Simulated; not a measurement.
# Molecular dynamics of void in Rb2H4Pd (98 atoms), part 3 of 3

How do the atoms of void in Rb2H4Pd (98 atoms) move, and what local order do they keep?

Kohn-Sham DFT, PBE, PAW (set soft_2), plane waves.

The cell: 28 Rb, 56 H and 14 Pd. Sampling is at Γ alone, for a cell whose shortest periodic width is 12 Å.

So far. Step 3 (Dynamics started at 300 K): Over the second half of 14 fs the temperature averages 245 K with swings of 5 K r.m.s. The conserved energy stays within 0.021 meV/atom, peak to peak. From first frame to last H has the largest mean square displacement, 0.056 Å² at the end; the farthest move is 0.50 Å. The mean temperature of 245 K lies well off the 300 K of the input, so the thermostat hasn't yet brought the run to equilibrium. The run spans 0.01 ps, too short for its means to be equilibrium values.

## (5) Single point at the last frame

The last frame is solved once more, with the analyses that the dynamics left out.

input.yaml reads:

```yaml
crystal:
  lattice:
    - [11.654, 0.0, 0.0]
    - [0.0, 11.654, 0.0]
    - [0.0, 0.0, 16.99]
  atoms:
    - { symbol: Rb, position: [0.00193, 0.2475, 0.12862] }
    - { symbol: Rb, position: [0.00473, 0.25179, 0.37305] }
    - { symbol: Rb, position: [0.25152, 0.99699, 0.12478] }
    - { symbol: Rb, position: [0.2462, 0.99882, 0.37123], spin: 0.6 }
    [... 88 atom lines left out ...]
    - { symbol: H, position: [0.90155, 0.91266, 0.49586] }
    - { symbol: H, position: [0.66256, 0.85179, 0.7574] }
    - { symbol: H, position: [0.84818, 0.63916, 0.7501] }
    - { symbol: H, position: [0.74066, 0.73521, 0.84785] }
    - { symbol: H, position: [0.5145, 0.50828, 0.90162] }
    - { symbol: Pd, position: [0.75403, 0.74836, 0.75041], spin: 0.6 }
magnetization:
  spin_polarized: true
kpoints:
  mp_grid: { grid: [1, 1, 1] }
hamiltonian:
  xc: pbe
scf:
  occupations: { method: fermi_dirac, width: 0.025 }
  lower_state_search: "off"
output:
  forces: true
  stress: true
  populations: true
  dos:
    method: { smearing: { sigma: 0.15 } }
    de: 0.1
    projected: { site_lists: { H: [H], Pd: [Pd], Rb: [Rb] } }
  eigenvalues: true
  write_density: true
  write_potential: true
  volumetric_format: npy
```

On the command line:

```
$ dft run input.yaml --threads 4 --pin off --max-ram 8192MiB --backend cpu --events-out ev --progress --plain --runs-dir out
```

Numbers of over 12 decimals in the logs are rounded to 6 here.

What it wrote:

```text
[...]
Crystal: 98 atoms, lattice volume = 2307.509 Å³
Basis set: ecut = 420 eV, 45241 PW (Γ), exchange–correlation on 160×160×240 points (8 copies of the dense FFT grid, shifted against one another)
Bands: 382, of which v1, the nominal top of the filled ones, is band 280 counted from 1 (279 counted from 0)
Symmetry: 1 space group operations
[...]
k-points: 1
[...]
Starting moments: Σ|m| = 7.8 μB on 13 of 98 sites
[...]
SCF iter   1: F=—  HF=-190319.738196 eV  |F-HF|=—  |Δ(HF+E_count)|=         —  Δρ=1.39e-1 (↑1.39e-1 ↓1.36e-1)  dr2=3.61e3  dr2_m=1.21e0  M=2.616 μB ∫|m|=3.195 μB  β_m=0.30  ethr=3.10e-3  ⟨swp⟩=9.0  Hψ=4030  notcnv=0  defer=47
[...]
SCF iter  33: F=-190010.165546 eV  HF=-190010.165546 eV  |F-HF|=3.55e-9  |Δ(HF+E_count)|=   4.92e-9  Δρ=2.43e-7 (↑2.43e-7 ↓1.49e-7)  dr2=5.31e-9  dr2_m=2.28e-10  M=-0.000 μB ∫|m|=2.077 μB  ethr=1.68e-11  ⟨swp⟩=6.0  Hψ=3771  notcnv=0
[...]
SCF 1 converged in 33 iterations: F = -190010.165546 eV  dr2 = 5.31e-9
[...]
WARN: The input density's exchange-correlation potential varies sharply where the density is thin. Do not read a vacuum level from v_tot or v_xc, or from such a field of the output density. On a cell that repeats whose density bears no net charge and no dipole along the vacuum's axis use v_es (v_loc + v_h of the components); [...]
SCF converged after 33 iterations
Magnetization: -0.0003 μB (279.9999 up, 280.0001 down)
Absolute magnetization: 2.0770 μB (∫|ρ↑−ρ↓|, with the PAW one-centre terms)
[...]
Per-site moments (μB) at R_I (Å): [(-2.112694925340144e-5, 1.178222), (-4.939715082433613e-5, 1.137034), (1.9886152599817574e-5, 1.112137), (-0.00434313, 1.117774), (0.00026257, 0.705563), [...]
Free energy (F): -190010.165546 eV
[...]
Internal energy: -190010.143355 eV  (E = F + TS)
E sigma→0 (E₀):  -190010.154450 eV
Entropy (-TS):   -0.022191 eV (-0.226 meV/atom)
Fermi energy:    3.234841 eV
[...]
--- Forces (eV/Å), atoms counted from 1 ---
  atom   1  Rb    -0.11708258    -0.00480651    -0.06057383
  atom   2  Rb    -0.23312939     0.03160739     0.07500761
  atom   3  Rb     0.06362527     0.12413193    -0.14886068
  atom   4  Rb     0.31896809     0.08118489    -0.00153893
  atom   5  H     -0.24811220    -0.24258424     0.43262400
  atom   6  H     -0.28945371    -0.33954924     0.05866177
  atom   7  H      0.01866281    -0.27803026    -0.57400737
  atom   8  H     -0.49038051     0.05706125    -0.01965496
  atom   9  H     -0.03599488     0.34536151    -0.30228173
  atom  10  H      0.23163047    -0.21537534     0.05930686
  atom  11  H     -0.03016709     0.10173304     0.45345575
  atom  12  H     -0.05461157    -0.08330462    -0.94775392
  atom  13  Pd     0.81707611    -0.02451632    -0.87966576
  atom  14  Pd     0.51143143     0.51791153     0.14753843
[...]
atom  97  H     -0.29478576    -0.06938998     0.00223658
  atom  98  Pd     0.16885528    -0.54544040     1.38684848
  max |Σ_I F_I| component: 2.49e-5 eV/Å
--- Stress (GPa, compression-positive) ---
        0.718722      -0.157311      -0.055154
       -0.157311       1.067829      -0.065141
       -0.055154      -0.065141       0.407839
  P = ⅓ Tr σ = 0.7315 GPa (7.315 kbar)
--- Band table (eV) ---
[...]
--- Löwdin populations: 98 sites ---
  site symbol       q [e]    m [muB]
     0     Rb      8.3388     0.0003
     1     Rb      8.3241    -0.0006
     2     Rb      8.3316     0.0001
[...]
97     Pd     17.3330     0.0536
  spilling = 0.006005 (of n_electrons = 560.000000)
```

Run time: 2 min. Hardware: 4 threads of Arm Neoverse V2, shared host; peak memory 4.6 GiB.

The program notes that the exchange-correlation potential is rough where the density is thin.

Read from the output:

```
free energy                             : -190010.1655 eV
free energy per atom                    : -1938.8792 eV/atom
SCF cycles                              : 33
pressure                                : 0.7315 GPa
r.m.s. force component                  : 0.3441 eV/Å
longest force                           : 1.5 eV/Å
Fermi energy                            : 3.235 eV
levels partly filled by over 2 per cent : 2
absolute moment                         : 2.077 μB
spilling of the projection              : 0.006005
```

Neighbours are counted within 3.64 Å (H-Rb), 2.17 Å (H-Pd), the cutoffs taken from the dynamics.

Length of the force by element and coordination:

```csv
element,coordination,atoms,mean length of the force (eV/Å),spread,least,most
H,all,56,0.518,0.265,0.0695,1.23
H,3,3,0.420,0.130,0.235,0.515
H,4,14,0.488,0.277,0.0695,1.01
H,5,39,0.537,0.266,0.104,1.23
Pd,all,14,0.884,0.402,0.296,1.50
Pd,3,3,1.04,0.332,0.745,1.50
Pd,4,11,0.843,0.409,0.296,1.48
Rb,all,28,0.278,0.129,0.0311,0.545
Rb,5,1,0.350,0,0.350,0.350
Rb,6,5,0.385,0.0887,0.3,0.542
Rb,7,4,0.298,0.0963,0.174,0.435
Rb,8,18,0.239,0.130,0.0311,0.545
```

Löwdin charges by element and coordination (they lack the spilled electrons, 0.034 e an atom on average):

```csv
element,coordination,atoms,mean charge (e),spread,least,most
H,all,56,-0.445,0.0482,-0.556,-0.281
H,3,3,-0.422,0.0649,-0.512,-0.361
H,4,14,-0.452,0.0473,-0.556,-0.331
H,5,39,-0.444,0.0464,-0.507,-0.281
Pd,all,14,0.666,0.009,0.646,0.682
Pd,3,3,0.665,0.0151,0.646,0.682
Pd,4,11,0.667,0.0064,0.655,0.677
Rb,all,28,0.676,0.0216,0.612,0.712
Rb,5,1,0.666,0,0.666,0.666
Rb,6,5,0.674,0.0434,0.612,0.712
Rb,7,4,0.676,0.0186,0.649,0.695
Rb,8,18,0.677,0.011,0.649,0.692
```

Magnetic moments by element and coordination:

```csv
element,coordination,atoms,mean moment (μB),spread,least,most
H,all,56,-0.0078,0.0486,-0.263,0.0419
H,3,3,-0.0937,0.112,-0.251,3.0e-4
H,4,14,-0.0182,0.068,-0.263,0.003
H,5,39,0.0026,0.008,-7.0e-4,0.0419
Pd,all,14,0.01,0.0209,-4.0e-4,0.0737
Pd,3,3,0.0459,0.0196,0.0316,0.0737
Pd,4,11,2.0e-4,4.0e-4,-4.0e-4,0.0011
Rb,all,28,3.0e-4,0.0027,-0.0085,0.0059
Rb,5,1,0.0046,0,0.0046,0.0046
Rb,6,5,-7.0e-4,0.005,-0.0085,0.0059
Rb,7,4,-0.0013,0.002,-0.0043,0.0011
Rb,8,18,8.0e-4,0.001,0,0.0031
```

Density of states as counts of states in windows of 1 eV (from the Fermi level), total and the larger projections:

```csv
from (eV),to (eV),total up,total down,Pd d,H s,Rb s,Rb p
-14,-13,0.0,0.0,0.0,0.0,0.0,0.0
-13,-12,0.9,0.9,0.0,0.0,0.0,1.8
-12,-11,61.2,61.2,0.2,1.4,0.5,120.3
-11,-10,21.8,21.9,0.1,0.3,0.1,43.2
-10,-6,0.0,0.0,0.0,0.0,0.0,0.0
-6,-5,21.1,20.5,19.0,19.1,1.8,0.7
-5,-4,6.9,7.5,6.4,6.9,0.4,0.3
-4,-3,2.3,2.6,2.6,2.0,0.3,0.1
-3,-2,47.4,47.2,60.7,28.5,3.7,0.7
-2,-1,31.8,31.6,40.7,18.4,2.3,0.5
-1,0,2.1,2.5,0.9,2.9,0.4,0.0
0,1,3.3,3.0,1.2,3.2,0.9,0.0
1,2,5.6,5.5,0.7,2.3,4.8,0.1
2,3,17.8,17.8,2.7,8.9,8.3,0.1
3,4,12.9,12.8,1.0,3.4,4.2,0.0
4,5,25.7,25.9,0.5,2.1,6.9,0.0
```

The stored curve holds about 392 of the 560 electrons; the rest, give or take the few that broadening carries across the Fermi level, lie in deeper levels below its range.

The levels nearest the highest filled one (over half full), pooled over k-points and spins:

```csv
level less the highest filled one (eV),occupation
-1.05,1
-1.05,1
-0.732,1
-0.327,1
-0.224,1
0,0.838
0.0824,0.161
0.260,0
0.264,0
0.329,0
0.596,0
0.784,0
```

Spin density in the bc plane at fractional x = 0.520, through the centre, with atoms of Rb and H and Pd within 0.45 Å of it.

Values in e/Å³, 13 rows by 16 columns, each cell a mean:
```
 0.00  0.00  0.00  0.00  0.00  0.00  0.00  0.00  0.00  0.00  0.00  0.00  0.00  0.00  0.00  0.00
 0.00  0.00  0.00  0.00  0.00  0.00  0.00  0.00  0.00  0.00  0.00  0.00  0.00  0.00  0.00  0.00
 0.00  0.00  0.00  0.00  0.00  0.00  0.00  0.00  0.00  0.00  0.00  0.00  0.00  0.00  0.00  0.00
 0.00  0.00  0.00  0.00  0.00  0.00  0.00  0.00  0.00  0.00  0.00  0.00  0.00  0.00  0.00  0.00
 0.00  0.00  0.00  0.00  0.00  0.00  0.00  0.00  0.00  0.00  0.00  0.00  0.00  0.00  0.00 -0.01
 0.00  0.00  0.00  0.00  0.00  0.00  0.00  0.00  0.00  0.00  0.00  0.00  0.00  0.00  0.00  0.00
 0.00 -0.02 -0.02 -0.01  0.00  0.00  0.00  0.00  0.00  0.00  0.00  0.00  0.00  0.00  0.00  0.00
-0.12 -0.06  0.00  0.00  0.00  0.00  0.00  0.00  0.00  0.00  0.00  0.00  0.00  0.00  0.00 -0.02
-0.05 -0.03 -0.01  0.00  0.00  0.00  0.00  0.00  0.00  0.00  0.00  0.00  0.00  0.00  0.00 -0.01
 0.00  0.00  0.00  0.00  0.00  0.00  0.00  0.00  0.00  0.00  0.00  0.00  0.00  0.00  0.00  0.00
 0.00  0.00  0.00  0.00  0.00  0.00  0.00  0.00  0.00  0.00  0.00  0.00  0.00  0.00  0.00  0.00
 0.00  0.00  0.00  0.00  0.00  0.00  0.00  0.00  0.00  0.00  0.00  0.00  0.00  0.00  0.00  0.00
 0.00  0.00  0.00  0.00  0.00  0.00  0.00  0.00  0.00  0.00  0.00  0.00  0.00  0.00  0.00  0.00
```
Columns run along b (11.7 Å), rows up along c (17.0 Å). Atoms in or near the plane, at fractional coordinates: Rb at (0.25, 0.13), Rb at (0.25, 0.38), H at (0.00, 0.10), H at (0.04, 0.40), Pd at (0.01, 0.00), Rb at (0.25, 0.62), Rb at (0.25, 0.88), H at (0.01, 0.91), Rb at (0.75, 0.13), H at (0.49, 0.10), Pd at (0.50, 0.00), Rb at (0.75, 0.87), H at (0.51, 0.90).

Electrostatic potential energy in the bc plane at fractional x = 0.520, through the centre, with atoms of Rb and H and Pd within 0.45 Å of it. With pseudopotentials it is smooth inside the atoms' cores, unlike the true potential.

Ten even steps from '0' (-64 eV) to '9' (9 eV), each cell a mean:
```
347999999999997423589999999999974
689999877789999877999998778899998
589998500058999966999973002789998
999998621268999999999974113789999
999999988899999999999998888999999
999999999999999999999999999999999
999999999999999999999999999999999
999999876789999999999999999999999
999998510048999999999999999999999
999998621258999999999999999999999
999999988889999999999999999999999
999999999999999999999999999999999
999999999999999999999999999999999
989999876788999999999999999999999
867998400048999999999999999999999
999998621268999999999999999999999
999999988899999999999999999999999
999999999999999999999999999999999
999999999999999999999999999999999
999999876789999999999987678899999
999998500058999999999861002799999
689998621268999758999974124899997
779999988899999877899998888999987
126899999999996312589999999999852
```
Columns run along b (11.7 Å; values clipped at the 3rd and 97th percentile), rows up along c (17.0 Å). Atoms in or near the plane, at fractional coordinates: Rb at (0.25, 0.13), Rb at (0.25, 0.38), H at (0.00, 0.10), H at (0.04, 0.40), Pd at (0.01, 0.00), Rb at (0.25, 0.62), Rb at (0.25, 0.88), H at (0.01, 0.91), Rb at (0.75, 0.13), H at (0.49, 0.10), Pd at (0.50, 0.00), Rb at (0.75, 0.87), H at (0.51, 0.90).

Mean Löwdin charges: H -0.44, Pd +0.67, Rb +0.68 e (they miss 0.60 % of the electrons, so they add up to more than the cell's charge). The cell holds a total moment of -2.9e-4 μB. Within 0.4 eV of the Fermi level the largest share is H s (64 % of the projected weight).

The surroundings of the centre named in the set-up, nearest first, numbered as they follow in the input and with coordinates relative to it.

```csv
atom,x,y,z,distance (Å),bonds,Löwdin charge (e),moment (μB),Fx,Fy,Fz (eV/Å)
Rb44,-3.15,-0.43,1.98,3.74,5,0.67,0.00,-0.35,0.00,-0.01
Rb68,-0.23,-3.35,2.00,3.90,6,0.71,0.00,0.35,-0.39,0.13
Rb31,-3.17,-0.49,-2.26,3.93,6,0.71,0.00,-0.23,0.29,0.02
Rb55,-0.17,-3.37,-2.23,4.04,6,0.71,-0.01,0.20,0.27,-0.23
H48,-2.11,1.13,3.88,4.55,4,-0.56,0.00,0.06,0.17,0.38
H78,2.65,-3.32,2.45,4.90,4,-0.46,0.00,0.02,-0.14,0.05
H37,-3.15,2.67,-2.71,4.94,4,-0.44,0.00,-0.17,-0.31,-0.80
H73,4.61,-1.77,-0.24,4.95,3,-0.39,0.00,0.35,0.25,0.27
H35,-2.33,1.18,-4.25,4.99,4,-0.45,0.00,0.64,-0.50,0.02
H74,1.66,-2.20,4.18,5.00,4,-0.44,0.00,-0.71,0.71,-0.12
H24,-3.05,-3.20,2.34,5.01,5,-0.50,0.00,-0.10,-0.12,0.61
H60,1.49,-2.39,-4.22,5.08,4,-0.45,0.00,-0.49,0.58,-0.05
H72,0.73,-5.14,-0.34,5.20,4,-0.33,-0.26,-0.23,-0.12,-0.34
H46,-5.15,1.03,0.01,5.25,5,-0.51,0.00,0.15,-0.56,-0.22
H10,-3.14,-3.26,-2.75,5.30,5,-0.44,0.00,0.23,-0.22,0.06
H63,2.93,-3.47,-2.74,5.30,4,-0.41,0.00,-0.41,0.15,-0.16
```

The column of bonds counts only the pairs H-Rb within 3.64 Å, H-Pd within 2.17 Å; other neighbours, such as metal atoms beside each other in a compound, aren't counted, and periodic images can show an atom twice.

## (6) What came out

| Quantity | Value |
| --- | --- |
| mean temperature, second half | 245.5 K |
| temperature swing, second half | 4.75 K |
| slope of the conserved energy against time, by least squares | -0.1301 meV/atom/ps |
| free energy per atom | -1938.8792 eV/atom |
| density | 2.835 g/cm³ |
| pressure | 0.7315 GPa |
| r.m.s. force component | 0.3441 eV/Å |
| wall time of the 3 DFT runs | 26 min |

Over the second half of 14 fs the temperature averages 245 K with swings of 5 K r.m.s. The conserved energy stays within 0.021 meV/atom, peak to peak. The mean temperature of 245 K lies well off the 300 K of the input, so the thermostat hasn't yet brought the run to equilibrium. The run spans 0.01 ps, too short for its means to be equilibrium values. Counting bonds as in the table, 70 % of H atoms have 5, 79 % of Pd atoms have 4 and 64 % of Rb atoms have 8 bonded neighbours. 2 levels are partly filled, by over 2 % (at Γ alone): no clear gap opens at this level. The cell holds a total moment of -2.9e-4 μB.

Caveats: In the spin-polarised runs the search for a state of lower energy was switched off. The run was spin polarised, started with 13 parallel moments, ending at 0.0 μB in the cell; that starting order needn't be the real material's, and it bears on forces, charges and levels. The pressure of a single frame lacks the kinetic term, about 0.14 GPa here.

[Logs are printed without paths, hosts, clocks, repeated set-up lines and the standing remarks that a program may print on its own settings, such as how far it seeks lower states.]

[Hosts, paths, dates, database ids (printed as entryN), source tags and the programs' standing remarks are cut or masked in the printed files.]
